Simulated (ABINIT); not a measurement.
# Quasiparticle gap of Mg2Si (Fm-3m) in ABINIT, part 2 of 3

Wanted: ground state, empty states, screening and self-energy for Mg2Si (Fm-3m).

ABINIT 10.8.3; PBE and many-body steps on it, plane waves. Known limits of the many-body steps: not at the basis limit; mesh may overstate the screening; coarse k mesh.

So far. Step 2 (Ground state): The gap is indirect, with the least direct gap 1.66 eV higher.

## (3) Bands along the symmetry lines

Level of this step: DFT, PBE, plane waves, norm-conserving pseudopotentials (ABINIT).

The cheap functional maps the bands first; the places of the edges decide which points the dearer methods must see.

Contents of run.abi:

```
acell 3*1.0 Angstrom
rprim 
  -0.000000000000 3.175000000000 3.175000000000
  3.175000000000 -0.000000000000 3.175000000000
  3.175000000000 3.175000000000 -0.000000000000
ntypat 2
znucl 12 14
natom 3
typat 1 1 2
xred 
  0.250000000000 0.250000000000 0.250000000000
  0.750000000000 0.750000000000 0.750000000000
  0.000000000000 0.000000000000 0.000000000000
pp_dirpath "pseudos"
pseudos "Mg.upf, Si.upf"
ecut 38
iscf -2
irdden 1
kptopt 0
nkpt 50
kpt 
  0.00000000 0.00000000 0.00000000
  0.06250000 0.00000000 0.06250000
  0.12500000 0.00000000 0.12500000
  0.18750000 0.00000000 0.18750000
  0.25000000 0.00000000 0.25000000
  0.31250000 0.00000000 0.31250000
  0.37500000 0.00000000 0.37500000
  0.43750000 0.00000000 0.43750000
  0.50000000 0.00000000 0.50000000
  0.51562500 0.03125000 0.51562500
  0.53125000 0.06250000 0.53125000
  0.54687500 0.09375000 0.54687500
  0.56250000 0.12500000 0.56250000
  0.57812500 0.15625000 0.57812500
  0.59375000 0.18750000 0.59375000
  0.60937500 0.21875000 0.60937500
  0.62500000 0.25000000 0.62500000
  0.37500000 0.37500000 0.75000000
  0.32812500 0.32812500 0.65625000
  0.28125000 0.28125000 0.56250000
  0.23437500 0.23437500 0.46875000
  0.18750000 0.18750000 0.37500000
  0.14062500 0.14062500 0.28125000
  0.09375000 0.09375000 0.18750000
  0.04687500 0.04687500 0.09375000
  0.00000000 0.00000000 0.00000000
  0.06250000 0.06250000 0.06250000
  0.12500000 0.12500000 0.12500000
  0.18750000 0.18750000 0.18750000
  0.25000000 0.25000000 0.25000000
  0.31250000 0.31250000 0.31250000
  0.37500000 0.37500000 0.37500000
  0.43750000 0.43750000 0.43750000
  0.50000000 0.50000000 0.50000000
  0.50000000 0.46875000 0.53125000
  0.50000000 0.43750000 0.56250000
  0.50000000 0.40625000 0.59375000
  0.50000000 0.37500000 0.62500000
  0.50000000 0.34375000 0.65625000
  0.50000000 0.31250000 0.68750000
  0.50000000 0.28125000 0.71875000
  0.50000000 0.25000000 0.75000000
  0.50000000 0.21875000 0.71875000
  0.50000000 0.18750000 0.68750000
  0.50000000 0.15625000 0.65625000
  0.50000000 0.12500000 0.62500000
  0.50000000 0.09375000 0.59375000
  0.50000000 0.06250000 0.56250000
  0.50000000 0.03125000 0.53125000
  0.50000000 0.00000000 0.50000000
istwfk *1
nband 19
nbdbuf 2
tolwfr 1e-08
nstep 40
prtwf 0
prtvol 0
indata_prefix "in"
outdata_prefix "out"
tmpdata_prefix "tmp"
```

On the command line:

```bash
OMP_NUM_THREADS=1 mpirun -n 4 abinit run.abi > log
```

Numbers of over 12 decimals in the logs are rounded to 6 here.

Log:

```text
.Version 10.8.3 of ABINIT. v10.8.2 released Aug 2026.

 Symmetries : space group Fm -3 m (#225); Bravais cF (face-center cubic)
[... echo of the input left out ...]
== DATASET  1 ==================================================================
-   mpi_nproc: 4, omp_nthreads: 1 (-1 if OMP is not activated)

--- !DatasetInfo
iteration_state: {dtset: 1, }
dimensions: {natom: 3, nkpt: 50, mband: 19, nsppol: 1, nspinor: 1, nspden: 1, mpw: 4909, }
cutoff_energies: {ecut:  38.0, pawecutdg:  -1.0, }
electrons: {nelect:   2.40000000E+01, charge:   0.00000000E+00, occopt:   1.00000000E+00, tsmear:   1.00000000E-02, }

 Real(R)+Recip(G) space primitive vectors, cartesian coordinates (Bohr,Bohr^-1):
 R(1)=  0.0000000  5.9998804  5.9998804  G(1)= -0.0833350  0.0833350  0.0833350
 R(2)=  5.9998804  0.0000000  5.9998804  G(2)=  0.0833350 -0.0833350  0.0833350
 R(3)=  5.9998804  5.9998804  0.0000000  G(3)=  0.0833350  0.0833350 -0.0833350
 Unit cell volume ucvol=  4.3197418E+02 bohr^3
 Angles (23,13,12)=  6.00000000E+01  6.00000000E+01  6.00000000E+01 degrees

 getcut: wavevector=  0.0000  0.0000  0.0000  ngfft=  48  48  48
         ecut(hartree)=     38.000   => boxcut(ratio)=   2.03858

--- Pseudopotential description ------------------------------------------------
- Mg Generated using ONCVPSP code by D. R. Hamann
- 12.00000  10.00000  171031                  znucl, zion, pspdat
12 -101130 1 -1 1510                          pspcod,pspxc,lmax,lloc,mmax
     nproj     2     2     0
  pspatm : epsatm=    9.22893308
         --- l  ekb(1:nproj) -->
             0    2.250005   -0.808630
             1   -6.469357   -2.503313
 pspatm: atomic psp has been read  and splines computed

- Si Generated using ONCVPSP code by D. R. Hamann
- 14.00000   4.00000  171031                  znucl, zion, pspdat
12 -101130 2 -1 1510                          pspcod,pspxc,lmax,lloc,mmax
     nproj     2     2     2
  pspatm : epsatm=    9.34321561
         --- l  ekb(1:nproj) -->
             0    5.168965    0.829883
[...]
pspatm: atomic psp has been read  and splines computed

--------------------------------------------------------------------------------

================================================================================
 prteigrs : about to open file out_EIG
 Non-SCF case, kpt    1 (  0.00000  0.00000  0.00000), residuals and eigenvalues=
  2.82E-09  4.71E-09  7.72E-10  2.64E-09  5.81E-09  1.37E-09  3.16E-09  6.85E-09
  2.23E-09  1.63E-09  6.77E-09  5.27E-09  7.30E-09  1.52E-09  2.74E-09  3.07E-09
[...]
-2.6410E+00 -2.6409E+00 -1.4200E+00 -1.4200E+00 -1.4200E+00 -1.4195E+00
 -1.4195E+00 -1.4195E+00 -1.8403E-01  1.5113E-01  1.5113E-01  1.5113E-01
  2.1953E-01  2.4535E-01  2.4535E-01  2.4535E-01  3.5959E-01  3.5959E-01
  3.8915E-01
 Non-SCF case, kpt    2 (  0.06250  0.00000  0.06250), residuals and eigenvalues=
  2.61E-09  4.21E-09  2.08E-09  3.65E-09  3.04E-09  4.01E-09  5.77E-09  2.37E-09
[...]
3.9846E-01
 Non-SCF case, kpt    3 (  0.12500  0.00000  0.12500), residuals and eigenvalues=
[...]
4.2985E-01
[...]
Non-SCF case, kpt   49 (  0.50000  0.03125  0.53125), residuals and eigenvalues=
[...]
4.7995E-01
 Non-SCF case, kpt   50 (  0.50000  0.00000  0.50000), residuals and eigenvalues=
[...]
-1.4195E+00 -1.4194E+00 -1.1089E-01 -1.1992E-02  7.9562E-02  7.9562E-02
  1.5858E-01  1.6609E-01  4.4282E-01  4.4282E-01  4.6018E-01  4.6018E-01
  4.7538E-01

--- !ResultsGS
iteration_state: {dtset: 1, }
comment   : Summary of ground state results
lattice_vectors:
- [ -0.0000000,   5.9998804,   5.9998804, ]
- [  5.9998804,  -0.0000000,   5.9998804, ]
- [  5.9998804,   5.9998804,  -0.0000000, ]
lattice_lengths: [   8.48511,    8.48511,    8.48511, ]
lattice_angles: [ 60.000,  60.000,  60.000, ] # degrees, (23, 13, 12)
lattice_volume:   4.3197418E+02
convergence: {deltae:  0.000E+00, res2:  0.000E+00, residm:  9.983E-09, diffor:  0.000E+00, }
etotal    :  -1.23040071E+02
entropy   :   0.00000000E+00
fermie    :   1.51128634E-01
cartesian_stress_tensor: null
pressure_GPa: null
xred      :
- [  2.5000E-01,   2.5000E-01,   2.5000E-01, Mg]
- [  7.5000E-01,   7.5000E-01,   7.5000E-01, Mg]
- [  0.0000E+00,   0.0000E+00,   0.0000E+00, Si]
cartesian_forces: null
force_length_stats: {min: null, max: null, mean: null, }

 Integrated electronic density in atomic spheres:
 ------------------------------------------------
 Atom  Sphere_radius  Integrated_density
[...]
================================================================================

 ----iterations are completed or convergence reached----

 Mean square residual over all n,k,spin=   41.649E-10; max=  99.828E-10
 reduced coordinates (array xred) for    3 atoms
[...]
cartesian coordinates (angstrom) at end:
    1      1.587500     1.587500     1.587500
    2      4.762500     4.762500     4.762500
    3      0.000000     0.000000     0.000000
 length scales=  1.889726125908  1.889726125908  1.889726125908 bohr
              =  1.000000000000  1.000000000000  1.000000000000 angstroms
 prteigrs : about to open file out_EIG
 Eigenvalues (hartree) for nkpt=  50  k points:
 kpt#   1, nband= 19, wtk=  1.00000, kpt=  0.0000  0.0000  0.0000 (reduced coord)
[...]
kpt#   2, nband= 19, wtk=  1.00000, kpt=  0.0625  0.0000  0.0625 (reduced coord)
[...]
kpt#   3, nband= 19, wtk=  1.00000, kpt=  0.1250  0.0000  0.1250 (reduced coord)
[...]
kpt#  49, nband= 19, wtk=  1.00000, kpt=  0.5000  0.0313  0.5313 (reduced coord)
[...]
0.44354    0.46027    0.47995
 kpt#  50, nband= 19, wtk=  1.00000, kpt=  0.5000  0.0000  0.5000 (reduced coord)
  -2.64096   -2.64092   -1.42018   -1.42010   -1.42010   -1.41945   -1.41945   -1.41940
  -0.11089   -0.01199    0.07956    0.07956    0.15858    0.16609    0.44282    0.44282
   0.46018    0.46018    0.47538

== END DATASET(S) ==============================================================
================================================================================

 -outvars: echo values of variables after computation  --------
            nband          19
             nkpt          50
          spgroup         225
 [... the other variables as echoed above ...]

 Calculation completed.
```

Elapsed: 13 s, on 4 MPI ranks of Intel Xeon 6975P-C (Granite Rapids), shared host; peak memory 0.37 GiB; 53 s of CPU time.

Numbers from this step:

- gap: 0.2027 eV
- k of the valence top: 0, 0, 0
- k of the conduction bottom: 0.5, 0, 0.5
- least direct gap: 1.861 eV

The gap is 0.203 eV, as in the run before at this level.

The electronic bands at the labelled points (eV, zero at the top of the highest filled band):

```csv
point,band 9,band 10,band 11,band 12,band 13,band 14,band 15,band 16
Γ,-9.12,0.00,0.00,0.00,1.86,2.56,2.56,2.56
halfway,-8.39,-2.42,-1.26,-1.26,1.22,1.79,4.80,4.80
X,-7.13,-4.44,-1.95,-1.95,0.20,0.41,7.94,7.94
halfway,-7.12,-4.33,-2.60,-1.87,0.39,1.26,7.04,7.29
U,-7.15,-4.01,-3.44,-1.63,0.70,2.98,5.86,6.08
jump to K,-7.15,-4.01,-3.44,-1.63,0.70,2.98,5.86,6.08
halfway,-8.32,-2.90,-1.97,-0.39,2.37,3.38,3.46,3.79
Γ,-9.12,0.00,0.00,0.00,1.86,2.56,2.56,2.56
halfway,-8.58,-2.79,-0.43,-0.43,1.65,3.02,3.02,4.82
L,-7.69,-4.76,-0.70,-0.70,1.25,2.55,2.55,5.01
halfway,-7.43,-4.38,-2.49,-1.47,2.16,2.40,4.51,5.07
W,-7.08,-3.60,-3.60,-2.66,2.67,3.57,3.57,3.90
halfway,-7.11,-4.23,-2.66,-2.37,1.17,1.50,5.87,6.01
X,-7.13,-4.44,-1.95,-1.95,0.20,0.41,7.94,7.94
```

The electronic bands as a text plot (rows in eV, shown from -8.0 to 3.9 only):

```
    3.7 |                     +++++++                +   ++
    3.2 |  ++             +     +++      ++++       +   ++ +
    2.7 |+++++           +       ++++++++++  +++++++   + ++++
    2.2 | +++                 +++  +++  +++         +++++   +
    1.7 |+   +++        +   ++        ++   ++++   +++        +
    1.2 |     ++++     +   +                   +++           ++
    0.7 |       +++++ +  ++                                   +++
    0.2 |*         ++++++            ****                       +
   -0.3 | ***                   ******  *****
   -0.8 |  ***              ****   **        ********
   -1.3 |     **           *     ****    **         ***
   -1.8 |    *  ***********     *          *         * *        *
   -2.3 |     **      *          **                   * **   ***
   -2.8 |              **     ***           *          *  ****
   -3.3 |       **       ** ****                        ** **
   -3.8 |         *       ****               **         *****
   -4.3 |          *******                     *      **     ****
   -4.8 |                                       ******
   -5.3 |
   -5.8 |
   -6.3 |
   -6.8 |
   -7.3 |          *********                          ***********
   -7.8 |         *         ****                ******
         Γ           X  U|K            Γ         L        W     X
```

## (4) Empty states on the mesh, 4×4×4 mesh, 165 bands

The sums over transitions need many empty states on a uniform mesh; this step solves for them.

Contents of run.abi:

```
acell 3*1.0 Angstrom
rprim 
  -0.000000000000 3.175000000000 3.175000000000
  3.175000000000 -0.000000000000 3.175000000000
  3.175000000000 3.175000000000 -0.000000000000
ntypat 2
znucl 12 14
natom 3
typat 1 1 2
xred 
  0.250000000000 0.250000000000 0.250000000000
  0.750000000000 0.750000000000 0.750000000000
  0.000000000000 0.000000000000 0.000000000000
pp_dirpath "pseudos"
pseudos "Mg.upf, Si.upf"
ecut 38
ngkpt 4 4 4
nshiftk 1
shiftk 0 0 0
kptopt 1
chksymbreak 0
irdden 1
istwfk *1
nband 165
prtvol 0
optdriver 6
gwr_task "HDIAGO"
paral_kgb 0
occopt 1
indata_prefix "in"
outdata_prefix "out"
tmpdata_prefix "tmp"
```

Log:

```text
[banner, memory and clock lines left out]
.Version 10.8.3 of ABINIT. v10.8.2 released Aug 2026.

 Symmetries : space group Fm -3 m (#225); Bravais cF (face-center cubic)
[... echo of the input left out ...]
== DATASET  1 ==================================================================
-   mpi_nproc: 4, omp_nthreads: 1 (-1 if OMP is not activated)

--- !DatasetInfo
iteration_state: {dtset: 1, }
dimensions: {natom: 3, nkpt: 8, mband: 165, nsppol: 1, nspinor: 1, nspden: 1, mpw: 4909, }
cutoff_energies: {ecut:  38.0, pawecutdg:  -1.0, }
electrons: {nelect:   2.40000000E+01, charge:   0.00000000E+00, occopt:   1.00000000E+00, tsmear:   1.00000000E-02, }

.Using double precision arithmetic; gwpc =  8

- Reading GS density from: in_DEN

--- Pseudopotential description ------------------------------------------------
- Mg Generated using ONCVPSP code by D. R. Hamann
- 12.00000  10.00000  171031                  znucl, zion, pspdat
12 -101130 1 -1 1510                          pspcod,pspxc,lmax,lloc,mmax
     nproj     2     2     0
  pspatm : epsatm=    9.22893308
         --- l  ekb(1:nproj) -->
             0    2.250005   -0.808630
             1   -6.469357   -2.503313
 pspatm: atomic psp has been read  and splines computed

- Si Generated using ONCVPSP code by D. R. Hamann
- 14.00000   4.00000  171031                  znucl, zion, pspdat
12 -101130 2 -1 1510                          pspcod,pspxc,lmax,lloc,mmax
     nproj     2     2     2
  pspatm : epsatm=    9.34321561
         --- l  ekb(1:nproj) -->
             0    5.168965    0.829883
             1    2.571282    0.578307
             2   -2.427311   -0.488097
 pspatm: atomic psp has been read  and splines computed

   6.67225963E+02                                ecore*ucvol(ha*bohr**3)

 Total charge density [el/Bohr^3]
)     Maximum=    3.3929E+00  at reduced coord.    0.7292    0.7708    0.7917
)     Minimum=    1.5886E-03  at reduced coord.    0.0000    0.0000    0.0000
   Integrated=    2.4000E+01

 === KS gaps after direct diagonalization ===
 Indirect band gap semiconductor
 Fundamental gap:     0.203 (eV)
   VBM:     4.112 (eV) at k: [ 0.0000E+00,  0.0000E+00,  0.0000E+00]
   CBM:     4.315 (eV) at k: [ 5.0000E-01,  5.0000E-01,  0.0000E+00]
 Direct gap:         1.861 (eV) at k: [ 0.0000E+00,  0.0000E+00,  0.0000E+00]

== END DATASET(S) ==============================================================

 -outvars: echo values of variables after computation  --------
           etotal      0.0000000000E+00
            nband         165
             nkpt           8
          spgroup         225
 [... the other variables as echoed above ...]

 Calculation completed.
```

It took 2.5 min on 4 MPI ranks; peak memory 5.3 GiB.

This step gave:

* gap: 0.2028 eV
* k of the valence top: 0, 0, 0
* k of the conduction bottom: 0.5, 0.5, 0
* least direct gap: 1.861 eV
* k points computed: 8
* lowest point of the top converged band, above the valence top: 89.2123 eV

On this mesh the gap is 0.203 eV.

## (5) Screening, 4×4×4 mesh, 157 bands, screening to 163.3 eV

The RPA dielectric matrix is built and inverted for each q.

This step: RPA screening on PBE, plane waves, norm-conserving pseudopotentials.

Changes to run.abi since step 4:

```diff
@@ -21,10 +21,11 @@
 chksymbreak 0
-irdden 1
 istwfk *1
-nband 165
-prtvol 0
-optdriver 6
-gwr_task "HDIAGO"
-paral_kgb 0
 occopt 1
+irdwfk 1
+optdriver 3
+nband 157
+ecuteps 6
+inclvkb 2
+awtr 1
+symchi 1
 indata_prefix "in"
```

Log:

```text
.Version 10.8.3 of ABINIT. v10.8.2 released Aug 2026.

 Symmetries : space group Fm -3 m (#225); Bravais cF (face-center cubic)
[... echo of the input left out ...]
== DATASET  1 ==================================================================
-   mpi_nproc: 4, omp_nthreads: 1 (-1 if OMP is not activated)

--- !DatasetInfo
iteration_state: {dtset: 1, }
dimensions: {natom: 3, nkpt: 8, mband: 157, nsppol: 1, nspinor: 1, nspden: 1, mpw: 4909, }
cutoff_energies: {ecut:  38.0, pawecutdg:  -1.0, }
electrons: {nelect:   2.40000000E+01, charge:   0.00000000E+00, occopt:   1.00000000E+00, tsmear:   1.00000000E-02, }

 SCREENING: Calculation of the susceptibility and dielectric matrices

 Based on a program developped by R.W. Godby, V. Olevano, G. Onida, and L. Reining.
 Incorporated in ABINIT by V. Olevano, G.-M. Rignanese, and M. Torrent.
.Using double precision arithmetic ; gwpc =  8

[... cell and pseudopotentials left out ...]
--------------------------------------------------------------------------------

 ==== K-mesh for the wavefunctions ====
 Number of points in the irreducible wedge :     8
[... list of points left out ...]
 Together with 48 symmetry operations and time-reversal symmetry
 yields    64 points in the full Brillouin Zone.

 ==== Q-mesh for the screening function ====
 Number of points in the irreducible wedge :     8
[... list of points left out ...]
 Together with 48 symmetry operations and time-reversal symmetry
 yields    64 points in the full Brillouin Zone.

 setmesh: FFT mesh size selected  =    36x   36x   36
          total number of points  =        46656

 vcoul_init : cutoff-mode = AUXILIARY_FUNCTION
 q-points for optical limit:   1
     1)      0.000010    0.000020    0.000030

- screening: taking advantage of time-reversal symmetry
- Maximum band index for partially occupied states nbvw = 12
- Remaining bands to be divided among processors   nbcw = 145
- Number of bands treated by each node ~36

 Number of electrons calculated from density =   24.0000; Expected =   24.0000
 average of density, n =  0.055559
 r_s =    1.6257
 omega_plasma =   22.7370 [eV]

 calculating chi0 at frequencies [eV] :
  1    0.000000E+00    0.000000E+00
  2    0.000000E+00    2.273696E+01

--------------------------------------------------------------------------------
  q-point number  1        q = ( 0.000000, 0.000000, 0.000000) [r.l.u.]
--------------------------------------------------------------------------------
[... chi0 elements left out ...]
 For q-point:  0.000010 0.000020 0.000030
  dielectric constant =  27.7146
  dielectric constant without local fields =  31.6002

  Average fulfillment of the sum rule on Im[epsilon] for q-point    1 :     62.09  [%]
[... wings left out ...]
  q-point number  2        q = ( 0.250000, 0.000000, 0.000000) [r.l.u.]
--------------------------------------------------------------------------------
[... chi0 elements left out ...]
  Average fulfillment of the sum rule on Im[epsilon] for q-point    2 :     67.95  [%]

 [... 6 further q-points ...]
```

Wall time 86 s (4 MPI ranks); peak memory 1.7 GiB; 5.7 min of CPU time.

Numbers from this step:

| Quantity | Value |
| --- | --- |
| ε∞ with local fields, on this mesh, along the program's q direction | 27.71 |
| the same without local fields | 31.60 |
| plasma frequency | 22.74 eV |
| plane waves in the screening matrix | 307 |

Local fields lower ε∞ by 12 %.

[end of part 2 of 3]

[Paths, hosts, dates, memory and timing lines, banners, echoed tables and standing remarks are left out of the program output.]

[Logs are printed without paths, hosts, clocks, repeated set-up lines and the standing remarks that a program may print on its own settings, such as how far it seeks lower states.]

[Runs of the session that timed out or met a known fault of the program may be left out.]

[Hosts, paths, dates, database ids (printed as entryN), source tags and the programs' standing remarks are cut or masked in the printed files.]

[G0W0 gaps are taken among the corrected bands and points alone; a level outside them can change the order at an edge.]

[Where the unnamed code stands beside ABINIT at settings called matched, ABINIT's density can come from a denser mesh and the files from another edition; pairs whose starting gaps differed by over 0.03 eV were left out, so agreement reads better than it is.]
